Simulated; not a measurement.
# SiC (Moissanite 3C): what the settings do to the optical spectrum, part 2 of 2

How far do the settings move the optical read-outs of SiC (Moissanite 3C)?

DFT, PBE, plane-wave PAW, default files, scalar-relativistic, independent-particle optical response without local fields.

So far. Step 5 (Scissors of 1.2 eV): ε∞ goes from 7.19 to 6.35, the least direct gap goes from 4.55 to 5.75 eV, the onset goes from 4.55 to 5.75 eV and the main peak goes from 6.87 to 8.07 eV, at about the same cost.

**6. Scissors of 1.6 eV (continued)**

The Im ε has structure finer than the step of the table below, so its rows give means over 0.5 eV, whole bins alone (the curve runs from 0 to 14 eV). Peaks (eV: height): base run 6.85: 27.4, 8.15: 16.9; scissors of 1.6 eV 8.45: 27.4, 9.75: 16.9.

The runs together. The Im ε by photon energy; means over each step:

| photon energy (eV) | base run | scissors of 1.6 eV |
| --- | --- | --- |
| 4.0 | 0 | 0 |
| 4.5 | 0.565 | 0 |
| 5.0 | 3.15 | 0 |
| 5.5 | 6.17 | 0 |
| 6.0 | 10.6 | 0.235 |
| 6.5 | 19.2 | 2.66 |
| 7.0 | 23.1 | 5.43 |
| 7.5 | 9.61 | 9.70 |
| 8.0 | 12.7 | 16.6 |
| 8.5 | 14.3 | 25.1 |
| 9.0 | 9.91 | 10.9 |
| 9.5 | 7.69 | 11.2 |
| 10.0 | 5.88 | 15.3 |
| 10.5 | 4.47 | 10.5 |
| 11.0 | 3.58 | 8.09 |
| 11.5 | 2.84 | 6.22 |
| 12.0 | 2.79 | 4.72 |
| 12.5 | 2.28 | 3.73 |
| 13.0 | 1.93 | 2.98 |
| 13.5 | 1.57 | 2.79 |

ε∞ goes from 7.19 to 6.11, the least direct gap goes from 4.55 to 6.15 eV, the onset goes from 4.55 to 6.15 eV and the main peak goes from 6.87 to 8.47 eV, at about the same cost.

**7. Scissors of 2 eV**

The gap is opened by hand; the transitions move up and the static response falls.

input.yaml

```yaml
crystal:
  lattice:
    - [0.0, 2.179, 2.179]
    - [2.179, 0.0, 2.179]
    - [2.179, 2.179, 0.0]
  atoms:
    - { symbol: Si, position: [0.0, 0.0, 0.0] }
    - { symbol: C, position: [0.75, 0.75, 0.75] }
kpoints:
  mp_grid: { grid: [9, 9, 9] }
scf:
  occupations: { method: fixed }
hamiltonian:
  xc: pbe
  pseudopotentials: { kind: paw }
output:
  optics:
    e_range: [0, 14]
    de: 0.05
    sigma: 0.1
    scissors: 2.0
    nscf_kmesh: { grid: [10, 10, 10] }
    bands: { spectra_wanted_up_to: 14 }
```

Launch:

```
$ dft run input.yaml --threads 4 --pin off --max-ram 8192MiB --backend cpu --events-out ev --progress --plain --runs-dir out
```

Numbers of over 12 decimals in the logs are rounded to 6 here.

Log:

```text
[...]
Crystal: 2 atoms, lattice volume = 20.692 Å³
Basis set: ecut = 420 eV, 411 PW (Γ)
Bands: 8, of which v1, the nominal top of the filled ones, is band 4 counted from 1 (3 counted from 0)
[...]
k-points: 35 of 729 (time reversal used)
[...]
SCF 1 converged in 7 iterations: F = -887.156686 eV  dr2 = 2.98e-13
[...]
SCF converged after 7 iterations
Free energy (F): -887.156686 eV
[...]
Fermi energy:    9.479876 eV
[...]
(head of the table of spectra)
# eps_inf(xx yy zz) = 5.902223 5.902223 5.902223
# eps_inf_bands = all
# eps_inf_summed_bands(xx yy zz) = 5.854897 5.854897 5.854897
# eps_inf_completed(xx yy zz) = 5.902223 5.902223 5.902223
# k_sum = mesh_cells
# eps2_relative_error = 0.0013
# eps_inf_relative_error = 0.0047
# f_sum_n_eff(xx yy zz) = 6.467654 6.467654 6.467654 of n_electrons = 8.000000
# f_sum_n_eff_momentum_only(xx yy zz) = 7.684463 7.684463 7.684463
# n_bands = 12
# n_bands_set_by = photon_energy
# valid_up_to_ev = 18.949555
# evaluated_top_ev = 38.600000
# all_electron_strengths = true
# band_completion = completed
# lanczos_steps = 5
# wanted_up_to_ev = 14.000000
# change_inside_cells = 0.0001 (estimated)
```

Elapsed: 2.9 s, on 4 threads of Intel Xeon at 2.70GHz, shared host; peak memory 0.44 GiB.

Read-outs, printed or worked out from the files:

```
electronic dielectric constant ε∞, mean over x, y and z (by symmetry where fewer were run) : 5.902
absorption onset, first axis (α over 10⁴ cm⁻¹, or the direct gap if that lies higher)      : 6.545 eV
main peak of Im epsilon, first axis                                                        : 8.872 eV
least direct gap on the mesh                                                               : 6.545 eV
spectra valid up to                                                                        : 18.95 eV
```

The Im ε has structure finer than the step of the table below, so its rows give means over 0.5 eV, whole bins alone (the curve runs from 0 to 14 eV). Peaks (eV: height): base run 6.85: 27.4, 8.15: 16.9; scissors of 2 eV 8.85: 27.4, 10.15: 16.9.

The runs together. Table of Im ε by photon energy; means over each step:

| photon energy (eV) | base run | scissors of 2 eV |
| --- | --- | --- |
| 4.0 | 0 | 0 |
| 4.5 | 0.565 | 0 |
| 5.0 | 3.15 | 0 |
| 5.5 | 6.17 | 0 |
| 6.0 | 10.6 | 0 |
| 6.5 | 19.2 | 0.565 |
| 7.0 | 23.1 | 3.15 |
| 7.5 | 9.61 | 6.17 |
| 8.0 | 12.7 | 10.6 |
| 8.5 | 14.3 | 19.2 |
| 9.0 | 9.91 | 23.1 |
| 9.5 | 7.69 | 9.61 |
| 10.0 | 5.88 | 12.7 |
| 10.5 | 4.47 | 14.3 |
| 11.0 | 3.58 | 9.91 |
| 11.5 | 2.84 | 7.69 |
| 12.0 | 2.79 | 5.88 |
| 12.5 | 2.28 | 4.47 |
| 13.0 | 1.93 | 3.58 |
| 13.5 | 1.57 | 2.84 |

ε∞ goes from 7.19 to 5.90, the least direct gap goes from 4.55 to 6.55 eV, the onset goes from 4.55 to 6.55 eV and the main peak goes from 6.87 to 8.87 eV, at about the same cost.

**8. Cost and result**

Times are for 4 threads of Intel Xeon at 2.70GHz, shared host. Results by setting:

| no. | run | electronic dielectric constant ε∞, mean over x, y and z (by symmetry where fewer were run) | absorption onset, first axis (α over 10⁴ cm⁻¹, or the direct gap if that lies higher) (eV) | main peak of Im epsilon, first axis (eV) | time | memory (GiB) |
| --- | --- | --- | --- | --- | --- | --- |
| 1 | spectrum | 7.195 | 4.545 | 6.871 | 2.7 s | 0.45 |
| 2 | scissors of 0.4 eV | 6.882 | 4.945 | 7.271 | 3.1 s | 0.44 |
| 3 | scissors of 0.8 eV | 6.600 | 5.345 | 7.671 | 3.2 s | 0.45 |
| 4 | scissors of 1.2 eV | 6.345 | 5.745 | 8.071 | 3.2 s | 0.44 |
| 5 | scissors of 1.6 eV | 6.114 | 6.145 | 8.472 | 3.1 s | 0.44 |
| 6 | scissors of 2 eV | 5.902 | 6.545 | 8.872 | 2.9 s | 0.44 |

**9. What came out**

```yaml
electronic_dielectric_constant_eps_infinity_mean_over_x_y_and_z_by_symmetry_where_fewer_were_run_independent_particles: 7.19
absorption_onset_first_axis_alpha_over_1e4_cm_minus1_or_the_direct_gap_if_that_lies_higher: 4.55 eV
main_peak_of_im_epsilon_first_axis: 6.87 eV
```

In words: ε∞ moves most in “scissors of 2 eV” (-18 %), “scissors of 1.6 eV” (-15 %) and “scissors of 1.2 eV” (-12 %). Lines 0.1 eV wide carry a tail of absorption under the direct gap, past the threshold already at 4.48 eV. Across the runs of step 8 the electronic dielectric constant ε∞, mean over x, y and z (by symmetry where fewer were run) runs from 5.90 (scissors of 2 eV) to 7.19 (spectrum). Excitons and phonon-assisted transitions are missing, and so are local fields; PBE gaps are as a rule too small, which pulls the onset down and ε∞ up. In the base run ε includes the program's bounded estimate of what the bands above those summed add.

Calculation against experiment:

```
               quantity  measured  PBE, no local fields
ε∞ (mean of the tensor)      6.49        7.19 (+10.9 %)
```

Measured values from arxiv:astro-ph/9903031 (1999).

**Verdict.** The ε∞ is off by +10.9 %: fair agreement. The grades are ours: good and fair within 7 and 18 % for the ε∞. No cell relaxation is part of this session.

[Logs are printed without paths, hosts, clocks, repeated set-up lines and the standing remarks that a program may print on its own settings, such as how far it seeks lower states.]

[Hosts, paths, dates, database ids (printed as entryN), source tags and the programs' standing remarks are cut or masked in the printed files.]
